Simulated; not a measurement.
**Bands, cutoff and cost in G0W0 for CaTiO3 (Perovskite)**

Wanted: a G0W0 gap for CaTiO3 (Perovskite) that is converged in bands and cutoff, or an estimate of the limit.

Method: G0W0 on LDA, plane waves, PAW.

### Step 1. The starting structure

Symmetry: Pnma, No. 62, orthorhombic system. The conventional cell has a = 5.440 Å, b = 7.639 Å, c = 5.380 Å, α = 90.00°, β = 90.00°, γ = 90.00°. Nearest to Ca lie 10 O at 2.36 to 3.05 Å. Nearest to Ti lie 6 O at 1.95 to 1.96 Å. O has 2 Ti at 1.95 Å and 4 Ca at 2.36 to 3.05 Å nearest. Nearest to O lie 2 Ti at 1.96 Å and 3 Ca at 2.38 to 2.66 Å. Farther neighbours and most contacts between anions are not listed.

The cell and positions come from the Crystallography Open Database and are kept as given unless a step says otherwise. The default PAW set here is soft_2. Its files were made with PBE.

### Step 2. 153 empty bands, screening to 45 eV

Now the one-shot GW correction: screening in the RPA, then the self-energy of the levels asked for.

input.yaml reads:

```yaml
crystal:
  lattice:
    - [5.44, 0.0, 0.0]
    - [0.0, 7.639, 0.0]
    - [0.0, 0.0, 5.38]
  atoms:
    - { symbol: Ca, position: [0.0356, 0.25, 0.00648] }
    - { symbol: Ca, position: [0.9644, 0.75, 0.99352] }
    - { symbol: Ca, position: [0.4644, 0.75, 0.50648] }
    - { symbol: Ca, position: [0.5356, 0.25, 0.49352] }
    - { symbol: Ti, position: [0.5, 0.0, 0.0] }
    - { symbol: Ti, position: [0.5, 0.5, 0.0] }
    - { symbol: Ti, position: [0.0, 0.0, 0.5] }
    - { symbol: Ti, position: [0.0, 0.5, 0.5] }
    - { symbol: O, position: [0.9839, 0.25, 0.5711] }
    - { symbol: O, position: [0.0161, 0.75, 0.4289] }
    - { symbol: O, position: [0.5161, 0.75, 0.0711] }
    - { symbol: O, position: [0.4839, 0.25, 0.9289] }
    - { symbol: O, position: [0.2888, 0.0373, 0.2897] }
    - { symbol: O, position: [0.7112, 0.5373, 0.7103] }
    - { symbol: O, position: [0.2112, 0.9627, 0.7897] }
    - { symbol: O, position: [0.7888, 0.4627, 0.2103] }
    - { symbol: O, position: [0.7112, 0.9627, 0.7103] }
    - { symbol: O, position: [0.2888, 0.4627, 0.2897] }
    - { symbol: O, position: [0.7888, 0.0373, 0.2103] }
    - { symbol: O, position: [0.2112, 0.5373, 0.7897] }
kpoints:
  mp_grid: { grid: [4, 2, 4] }
hamiltonian:
  xc: lda
scf:
  occupations: { method: fixed }
gw:
  n_empty_bands: 153
  ecut_chi: 45
  qp_bands: [v4, c4]
  qp_kpoints: band_edges
  screening: { model: contour_deformation }
```

Run with:

```console
$ dft run input.yaml --threads 8 --pin off --max-ram 55296MiB --backend cuda --events-out ev --progress --plain --runs-dir out --devices 1 --max-vram 24GiB
```

Numbers of over 12 decimals in the logs are rounded to 6 here.

What it wrote:

```text
GPUs: using 1 of 1 available (devices: 1).
Engine: dft, x86_64-unknown-linux-gnu
Pseudopotentials: kind: paw
Pseudopotential: Ca, paw, valence charge 10, recommended cutoff 420 eV (normal), Ca.paw
Pseudopotential: Ti, paw, valence charge 12, recommended cutoff 420 eV (normal), Ti.paw
Pseudopotential: O, paw, valence charge 6, recommended cutoff 420 eV (normal), O.paw
Functional definition: SPW92
  exchange = slater_x
  correlation = pw_c
concurrent solve slots: 6 of 8 are kept, ahead of what memory takes: no pass of the eigensolver takes more rounds on 6
device memory: the entry about to start is reckoned to put 8.4 GiB on a device that reports 78.6 GiB free (of which the cap on the GPU budget leaves the run 24.0 GiB)
GPU FFT provider: cuFFT
GPU libraries: cuBLAS 13.8.2, cuFFT 12.4.0, cuSOLVER 12.3.4
Crystal: 20 atoms, lattice volume = 223.572 Å³
Basis set: ecut = 420 eV, 4351 PW (Γ)
Bands: 100, of which v1, the nominal top of the filled ones, is band 80 counted from 1 (79 counted from 0)
Symmetry: 8 space group operations
Space group: Pnma (ITA 62), of the structure as read, at distance tolerance 6.1e-5 Å
k-points: 18 of 32
Non-local potential: Ca, projectors of the file, l = 0: 3, l = 1: 2, l = 2: 2
Non-local potential: Ti, projectors of the file, l = 0: 3, l = 1: 2, l = 2: 3, l = 3: 1
Non-local potential: O, projectors of the file, l = 0: 2, l = 1: 2, l = 2: 1
PAW form: soft (Blöchl's): semilocal exchange-correlation on the pseudo side does not see the compensation charge
PAW frozen core: Ca, regenerated for the run's functional, and the local potential with it (the file was generated under x = pbe(κ = 0.804, μ = 0.219515), c = pbe(β = 0.066725))
PAW frozen core: Ti, regenerated for the run's functional, and the local potential with it (the file was generated under x = pbe(κ = 0.804, μ = 0.219515), c = pbe(β = 0.066725))
PAW frozen core: O, regenerated for the run's functional, and the local potential with it (the file was generated under x = pbe(κ = 0.804, μ = 0.219515), c = pbe(β = 0.066725))
PAW one-centre angular grid: Ca, 110 points (default); XC on 64 Gauss nodes
PAW one-centre angular grid: Ti, 590 points (default); XC on 64 Gauss nodes
PAW one-centre angular grid: O, 110 points (default); XC on 64 Gauss nodes
Initial density: superposition of atomic densities (neutral atoms: chi_scale 0, normalization atom), corrected by the library's trained network
Initial wavefunctions: pseudopotential atomic-orbital guess
GPU buffer pool allocated for 77760 grid points (all kernels)
GPU transforms: local potential and band sums: pruned to the plane-wave sphere, on 40×54×36
Functional: x = slater, c = lda
SCF iter   1: F=—  HF=-23590.719344 eV  |F-HF|=—  |Δ(HF+E_count)|=         —  Δρ=2.01e-2  dr2=8.55e-1  ethr=1.77e-3  ⟨swp⟩=4.1  Hψ=6317  notcnv=0  defer=286
preconditioner: auto → Resta (q_TF=auto, 2.580 Å⁻¹)  ε∞=5.5  [insulator: Δε(μ)=2.080 eV  Ē_g=12.839 eV  n_scr=58 (ndim 8)  ℏωp=27.2 eV  f_vac=0.000  ε∞_Penn≈5.5]
SCF iter   2: F=—  HF=-23590.570433 eV  |F-HF|=—  |Δ(HF+E_count)|=   1.49e-1  Δρ=1.03e-2  dr2=1.87e-1  ethr=5.34e-4  ⟨swp⟩=2.0  Hψ=2827  notcnv=0  defer=286
SCF iter   3: F=—  HF=-23590.534095 eV  |F-HF|=—  |Δ(HF+E_count)|=   3.63e-2  Δρ=3.18e-3  dr2=1.64e-2  ethr=1.17e-4  ⟨swp⟩=2.1  Hψ=2261  notcnv=0  defer=286
SCF iter   4: F=—  HF=-23590.529639 eV  |F-HF|=—  |Δ(HF+E_count)|=   4.46e-3  Δρ=8.16e-4  dr2=1.05e-3  ethr=1.02e-5  ⟨swp⟩=2.3  Hψ=2464  notcnv=0  defer=317
SCF iter   5: F=—  HF=-23590.529467 eV  |F-HF|=—  |Δ(HF+E_count)|=   1.72e-4  Δρ=1.19e-4  dr2=2.67e-5  ethr=6.55e-7  ⟨swp⟩=2.3  Hψ=2488  notcnv=0  defer=258
SCF iter   6: F=—  HF=-23590.529474 eV  |F-HF|=—  |Δ(HF+E_count)|=   7.11e-6  Δρ=8.34e-5  dr2=1.28e-5  ethr=1.67e-8  ⟨swp⟩=2.0  Hψ=2489  notcnv=0  defer=255
SCF iter   7: F=—  HF=-23590.529472 eV  |F-HF|=—  |Δ(HF+E_count)|=   2.20e-6  Δρ=2.42e-5  dr2=1.12e-6  ethr=7.98e-9  ⟨swp⟩=2.0  Hψ=2385  notcnv=0  defer=255
SCF iter   8: F=-23590.529472 eV  HF=-23590.529472 eV  |F-HF|=2.44e-8  |Δ(HF+E_count)|=   1.34e-7  Δρ=4.55e-6  dr2=5.69e-8  ethr=6.25e-11  ⟨swp⟩=11.4  Hψ=8095  notcnv=0
SCF 1 converged in 8 iterations: F = -23590.529472 eV  dr2 = 5.69e-8
  greatest PAW one-centre occupation: 0.999 electrons in one spin orbital (limit 2), on the Ti atom at site 7 (counted from 0), in its partial waves of l = 0
concurrent solve slots: 6 of 8 are kept, ahead of what memory takes: no pass of the eigensolver takes more rounds on 6
device memory: the entry about to start is reckoned to put 10.6 GiB (of the 10.8 GiB reckoned in all, the device holds 0.2 GiB already) on a device that reports 78.4 GiB free (of which the cap on the GPU budget leaves the run 23.9 GiB)
NSCF: frozen V_eff on 18 k-points
the band table was solved once the SCF had ended and its energy, with any forces and stress, was formed, with the checks that follow a solve (6713 applications of the Hamiltonian). They found nothing against the state; the energy, forces and stress were not computed again (output.eigenvalues in the input reference)
concurrent solve slots: 6 of 8 are kept, ahead of what memory takes: no pass of the eigensolver takes more rounds on 6
[...]
`?` marks the rows in doubt; gw_qp.tsv's column doubts and the gw_qp event give each row's grounds
    ik  band        ε_KS         Σx   Σc(E_QP)       V_xc       Z   E_QP_lin       E_QP  E_QP is
     0    77      8.5844   -26.1137     4.8476   -21.4714  0.7381     8.7890     8.7897  root
     0    78      8.6160   -25.7956     5.0606   -20.8677  0.7275     8.7484     8.7488  root
     0    79      8.6427   -26.1834     4.8549   -21.5288  0.7378     8.8423     8.8430  root
     0    80      8.6688   -26.1982     4.8410   -21.5714  0.7389     8.8822     8.8830  root
     0    81     11.0024   -12.8215    -6.0355   -21.0382  0.7447    13.3271    13.1836  root ?
     0    82     11.0094   -13.2284    -5.8196   -21.1955  0.7437    13.2893    13.1569  root ?
     0    83     11.0906   -13.0603    -5.9697   -21.1934  0.7428    13.3927    13.2540  root ?
     0    84     11.2290   -13.1644    -6.2763   -21.6359  0.7372    13.5841    13.4242  root ?
     1    77      8.4735   -25.4605     4.9814   -20.6177  0.7283     8.6117     8.6121  root
     1    78      8.5109   -25.3759     4.9265   -20.5951  0.7290     8.6562     8.6567  root
     1    79      8.5138   -25.3684     4.9218   -20.5956  0.7304     8.6623     8.6628  root
     1    80      8.5848   -25.8604     5.0461   -20.9505  0.7292     8.7206     8.7210  root
     1    81     11.3194   -13.4133    -5.9191   -21.4822  0.7388    13.6103    13.4692  root ?
     1    82     11.3624   -13.7078    -5.7632   -21.5844  0.7374    13.6090    13.4757  root ?
     1    83     11.5250   -13.4265    -5.9863   -21.5507  0.7359    13.8025    13.6628  root ?
     1    84     11.6407   -13.7106    -6.2007   -22.0770  0.7301    13.9606    13.8064  root ?
     2    77      8.2450   -25.2372     4.9868   -20.3679  0.7247     8.3622     8.3625  root
     2    78      8.2450   -25.2372     4.9868   -20.3679  0.7247     8.3622     8.3625  root
     2    79      8.3980   -25.3746     4.9255   -20.5816  0.7278     8.5302     8.5305  root
     2    80      8.3980   -25.3746     4.9255   -20.5816  0.7278     8.5302     8.5305  root
     2    81     11.9601   -14.0703    -6.1162   -22.3252  0.7250    14.2544    14.0988  root ?
     2    82     11.9601   -14.0703    -6.1162   -22.3252  0.7250    14.2544    14.0988  root ?
     2    83     11.9960   -14.3876    -5.9577   -22.4489  0.7236    14.2474    14.0996  root ?
     2    84     11.9960   -14.3876    -5.9577   -22.4489  0.7236    14.2474    14.0996  root ?
     3    77      8.4736   -25.9382     4.8600   -21.2734  0.7351     8.6681     8.6688  root
     3    78      8.4736   -25.9382     4.8600   -21.2734  0.7351     8.6681     8.6688  root
     3    79      8.5644   -25.5871     4.9767   -20.7696  0.7295     8.7231     8.7236  root
     3    80      8.5644   -25.5871     4.9767   -20.7696  0.7295     8.7231     8.7236  root
     3    81     11.1307   -13.1096    -6.1054   -21.3966  0.7406    13.4601    13.3122  root ?
     3    82     11.1307   -13.1096    -6.1054   -21.3966  0.7406    13.4601    13.3122  root ?
     3    83     11.8987   -14.0386    -5.9555   -22.1129  0.7282    14.1655    14.0174  root ?
     3    84     11.8987   -14.0386    -5.9555   -22.1129  0.7282    14.1655    14.0174  root ?
     4    77      8.3732   -25.4078     4.8944   -20.6699  0.7293     8.5293     8.5297  root
     4    78      8.3732   -25.4078     4.8944   -20.6699  0.7293     8.5293     8.5297  root
     4    79      8.5262   -25.5421     4.9739   -20.7108  0.7291     8.6684     8.6688  root
     4    80      8.5262   -25.5421     4.9739   -20.7108  0.7291     8.6684     8.6688  root
     4    81     11.5802   -13.6041    -6.0545   -21.8063  0.7333    13.8730    13.7279  root ?
     4    82     11.5802   -13.6041    -6.0545   -21.8063  0.7333    13.8730    13.7279  root ?
     4    83     12.0236   -13.8649    -6.1859   -22.1799  0.7253    14.3122    14.1526  root ?
     4    84     12.0236   -13.8649    -6.1859   -22.1799  0.7253    14.3122    14.1526  root ?
     5    77      8.3588   -25.2772     4.9198   -20.4982  0.7274     8.4991     8.4995  root
     5    78      8.3588   -25.2772     4.9198   -20.4982  0.7274     8.4991     8.4995  root
     5    79      8.4157   -25.4295     4.9399   -20.6194  0.7286     8.5451     8.5454  root
     5    80      8.4157   -25.4295     4.9399   -20.6194  0.7286     8.5451     8.5454  root
     5    81     12.3027   -13.6582    -6.3117   -22.0910  0.7220    14.5879    14.4238  root ?
     5    82     12.3027   -13.6582    -6.3117   -22.0910  0.7220    14.5879    14.4238  root ?
     5    83     12.3341   -13.7538    -6.5339   -22.4266  0.7176    14.6457    14.4729  root ?
     5    84     12.3341   -13.7538    -6.5339   -22.4266  0.7176    14.6457    14.4729  root ?
[...]
16    77      8.3378   -25.3775     4.9955   -20.4971  0.7262     8.4527     8.4529  root
    16    78      8.3378   -25.3775     4.9955   -20.4971  0.7262     8.4527     8.4529  root
    16    79      8.3378   -25.3775     4.9955   -20.4971  0.7262     8.4527     8.4529  root
    16    80      8.3378   -25.3775     4.9955   -20.4971  0.7262     8.4527     8.4529  root
    16    81     12.0977   -14.1087    -6.2088   -22.4456  0.7224    14.3901    14.2256  root ?
    16    82     12.0977   -14.1087    -6.2088   -22.4456  0.7224    14.3901    14.2256  root ?
    16    83     12.0977   -14.1087    -6.2088   -22.4456  0.7224    14.3901    14.2256  root ?
    16    84     12.0977   -14.1087    -6.2088   -22.4456  0.7224    14.3901    14.2256  root ?
    17    77      8.3373   -25.3215     4.9752   -20.4654  0.7261     8.4561     8.4564  root
    17    78      8.3373   -25.3215     4.9752   -20.4654  0.7261     8.4561     8.4564  root
    17    79      8.3373   -25.3215     4.9752   -20.4654  0.7261     8.4561     8.4564  root
    17    80      8.3373   -25.3215     4.9752   -20.4654  0.7261     8.4561     8.4564  root
    17    81     11.9942   -14.2726    -6.0903   -22.4927  0.7237    14.2811    14.1240  root ?
    17    82     11.9942   -14.2726    -6.0903   -22.4927  0.7237    14.2811    14.1240  root ?
    17    83     11.9942   -14.2726    -6.0903   -22.4927  0.7237    14.2811    14.1240  root ?
    17    84     11.9942   -14.2726    -6.0903   -22.4927  0.7237    14.2811    14.1240  root ?
[key lines of the parts left out:]
SCF converged after 8 iterations
Free energy (F): -23590.529472 eV
Fermi energy:    8.668757 eV
```

The job ended after 12 s (1 × NVIDIA H100 80GB HBM3 with 8 threads of AMD EPYC 7R13 (Zen 3), shared host; peak memory 1.6 GiB; 24 s of CPU time).

Reading the cycles: dr2 is the Hartree energy of the density residual (eV), the measure of convergence; HF is the Harris–Foulkes estimate of the energy, which meets the free energy F at convergence.

This step gave:

- bands summed: 233
- RPA ε∞ on this mesh (eigenvalues): 6.331, 6.447, 6.593
- plane waves in the screening matrix: 145
- q-points in the mesh: 32
- G0W0 gap on the mesh: 4.274 eV
- k of the valence top: 0, 0, 0
- k of the conduction bottom: 0, 0, 0
- starting gap on the mesh: 2.334 eV
- Z at the valence top: 0.7389
- Z at the conduction bottom: 0.7437
- least direct G0W0 gap on the computed points: 4.274 eV

The gap on the mesh goes from 2.33 eV to 4.27 eV, a correction of +1.94 eV. The program marks an edge row as in doubt. Between the two edge states, bare exchange in place of the xc potential would open the gap by 12.59 eV, and correlation takes back 10.66 eV.

### Step 3. 433 empty bands, screening to 90 eV

Bands and screening cutoff are moved together, since each hides the error of the other.

Edit input.yaml of step 2 so:

```diff
@@ -33,4 +33,4 @@
 gw:
-  n_empty_bands: 153
-  ecut_chi: 45
+  n_empty_bands: 433
+  ecut_chi: 90
   qp_bands: [v4, c4]
```

What it wrote:

```text
GPUs: using 1 of 1 available (devices: 1).
[...]
GPU FFT provider: cuFFT
GPU libraries: cuBLAS 13.8.2, cuFFT 12.4.0, cuSOLVER 12.3.4
Crystal: 20 atoms, lattice volume = 223.572 Å³
Basis set: ecut = 420 eV, 4351 PW (Γ)
Bands: 100, of which v1, the nominal top of the filled ones, is band 80 counted from 1 (79 counted from 0)
Symmetry: 8 space group operations
[...]
k-points: 18 of 32
[...]
GPU buffer pool allocated for 77760 grid points (all kernels)
[...]
SCF iter   1: F=—  HF=-23590.719344 eV  |F-HF|=—  |Δ(HF+E_count)|=         —  Δρ=2.01e-2  dr2=8.55e-1  ethr=1.77e-3  ⟨swp⟩=4.1  Hψ=6317  notcnv=0  defer=286
[...]
SCF iter   8: F=-23590.529472 eV  HF=-23590.529472 eV  |F-HF|=2.44e-8  |Δ(HF+E_count)|=   1.34e-7  Δρ=4.55e-6  dr2=5.69e-8  ethr=6.25e-11  ⟨swp⟩=11.4  Hψ=8095  notcnv=0
SCF 1 converged in 8 iterations: F = -23590.529472 eV  dr2 = 5.69e-8
[...]
NSCF: frozen V_eff on 18 k-points
[...]
G₀W₀ screening: q 1/18
[... further progress lines ...]
SCF converged after 8 iterations
Free energy (F): -23590.529472 eV
[...]
Internal energy: -23590.529472 eV  (E = F + TS)
E sigma→0 (E₀):  -23590.529472 eV
Fermi energy:    8.668757 eV
[...]
--- Band table (eV; the first three rows and the last of 18) ---
  k-point 0: bands = [... 76 lower, 8.5844, 8.6160, 8.6427, 8.6688, 11.0024, 11.0094, 11.0906, 11.2290, ... 16 higher]
  k-point 1: bands = [... 76 lower, 8.4735, 8.5109, 8.5138, 8.5848, 11.3194, 11.3624, 11.5250, 11.6407, ... 16 higher]
  k-point 2: bands = [... 76 lower, 8.2450, 8.2450, 8.3980, 8.3980, 11.9601, 11.9601, 11.9960, 11.9960, ... 16 higher]
  k-point 17: bands = [... 76 lower, 8.3373, 8.3373, 8.3373, 8.3373, 11.9942, 11.9942, 11.9942, 11.9942, ... 16 higher]
[...]
0    77      8.5844   -26.1137     4.6235   -21.4714  0.7303     8.5657     8.5657  root
     0    78      8.6160   -25.7956     4.8630   -20.8677  0.7189     8.5511     8.5512  root
     0    79      8.6427   -26.1834     4.6365   -21.5288  0.7298     8.6246     8.6246  root
     0    80      8.6688   -26.1982     4.6160   -21.5714  0.7308     8.6580     8.6580  root
     0    81     11.0024   -12.8215    -6.4927   -21.0382  0.7385    12.7960    12.7264  root
     0    82     11.0094   -13.2284    -6.2791   -21.1955  0.7371    12.7623    12.6974  root
     0    83     11.0906   -13.0603    -6.4254   -21.1934  0.7363    12.8664    12.7982  root
     0    84     11.2290   -13.1644    -6.7309   -21.6359  0.7307    13.0459    12.9695  root
[...]
17    81     11.9942   -14.2726    -6.5368   -22.4927  0.7160    13.7590    13.6775  root
    17    82     11.9942   -14.2726    -6.5368   -22.4927  0.7160    13.7590    13.6775  root
    17    83     11.9942   -14.2726    -6.5368   -22.4927  0.7160    13.7590    13.6775  root
    17    84     11.9942   -14.2726    -6.5368   -22.4927  0.7160    13.7590    13.6775  root
```

Elapsed: 20 s, on 1 × NVIDIA H100 80GB HBM3 with 8 threads; peak memory 2.5 GiB; 48 s of CPU time.

Numbers from this step:

| Quantity | Value |
| --- | --- |
| bands summed | 513 |
| RPA ε∞ on this mesh (eigenvalues) | 6.289, 6.400, 6.546 |
| plane waves in the screening matrix | 427 |
| q-points in the mesh | 32 |
| G0W0 gap on the mesh | 4.039 eV |
| k of the valence top | 0, 0, 0 |
| k of the conduction bottom | 0, 0, 0 |
| starting gap on the mesh | 2.334 eV |
| Z at the valence top | 0.7308 |
| Z at the conduction bottom | 0.7371 |
| least direct G0W0 gap on the computed points | 4.039 eV |

Against the run with 4×2×4 mesh, 153 empty bands, screening to 45 eV, the gap moves by −0.23 eV.

### Step 4. 932 empty bands, screening to 150 eV

Edit input.yaml of step 3 so:

```diff
@@ -33,4 +33,4 @@
 gw:
-  n_empty_bands: 433
-  ecut_chi: 90
+  n_empty_bands: 932
+  ecut_chi: 150.0
   qp_bands: [v4, c4]
```

What it wrote:

```text
GPUs: using 1 of 1 available (devices: 1).
[...]
GPU FFT provider: cuFFT
GPU libraries: cuBLAS 13.8.2, cuFFT 12.4.0, cuSOLVER 12.3.4
Crystal: 20 atoms, lattice volume = 223.572 Å³
Basis set: ecut = 420 eV, 4351 PW (Γ)
Bands: 100, of which v1, the nominal top of the filled ones, is band 80 counted from 1 (79 counted from 0)
Symmetry: 8 space group operations
[...]
k-points: 18 of 32
[...]
0    84     11.2290   -13.1644    -6.9917   -21.6359  0.7272    12.7598    12.7087  root
[...]
17    81     11.9942   -14.2726    -6.8105   -22.4927  0.7119    13.4577    13.4038  root
    17    82     11.9942   -14.2726    -6.8105   -22.4927  0.7119    13.4577    13.4038  root
    17    83     11.9942   -14.2726    -6.8105   -22.4927  0.7119    13.4577    13.4038  root
    17    84     11.9942   -14.2726    -6.8105   -22.4927  0.7119    13.4577    13.4038  root
[key lines of the parts left out:]
SCF converged after 8 iterations
Free energy (F): -23590.529472 eV
Fermi energy:    8.668757 eV
```

Run time: 51 s. Hardware: 1 × NVIDIA H100 80GB HBM3 with 8 threads; peak memory 5.1 GiB.

This step gave:

| Quantity | Value |
| --- | --- |
| bands summed | 1012 |
| RPA ε∞ on this mesh (eigenvalues) | 6.215, 6.327, 6.471 |
| plane waves in the screening matrix | 923 |
| G0W0 gap on the mesh | 4.057 eV |
| k of the valence top | 0, 0, 0 |
| k of the conduction bottom | 0, 0, 0 |
| starting gap on the mesh | 2.334 eV |
| least direct G0W0 gap on the computed points | 4.057 eV |

Against the run with 4×2×4 mesh, 433 empty bands, screening to 90 eV, the gap moves by +0.018 eV.

(Part 1 of 2 ends here.)

[Paths, hosts, dates, memory and timing lines, banners, echoed tables and standing remarks are left out of the program output.]

[Logs are printed without paths, hosts, clocks, repeated set-up lines and the standing remarks that a program may print on its own settings, such as how far it seeks lower states.]

[Runs of the session that timed out or met a known fault of the program may be left out.]

[Cells called generated may have been cut or substituted from an entry of the Crystallography Open Database or the Materials Project.]

[Hosts, paths, dates, database ids (printed as entryN), source tags and the programs' standing remarks are cut or masked in the printed files.]
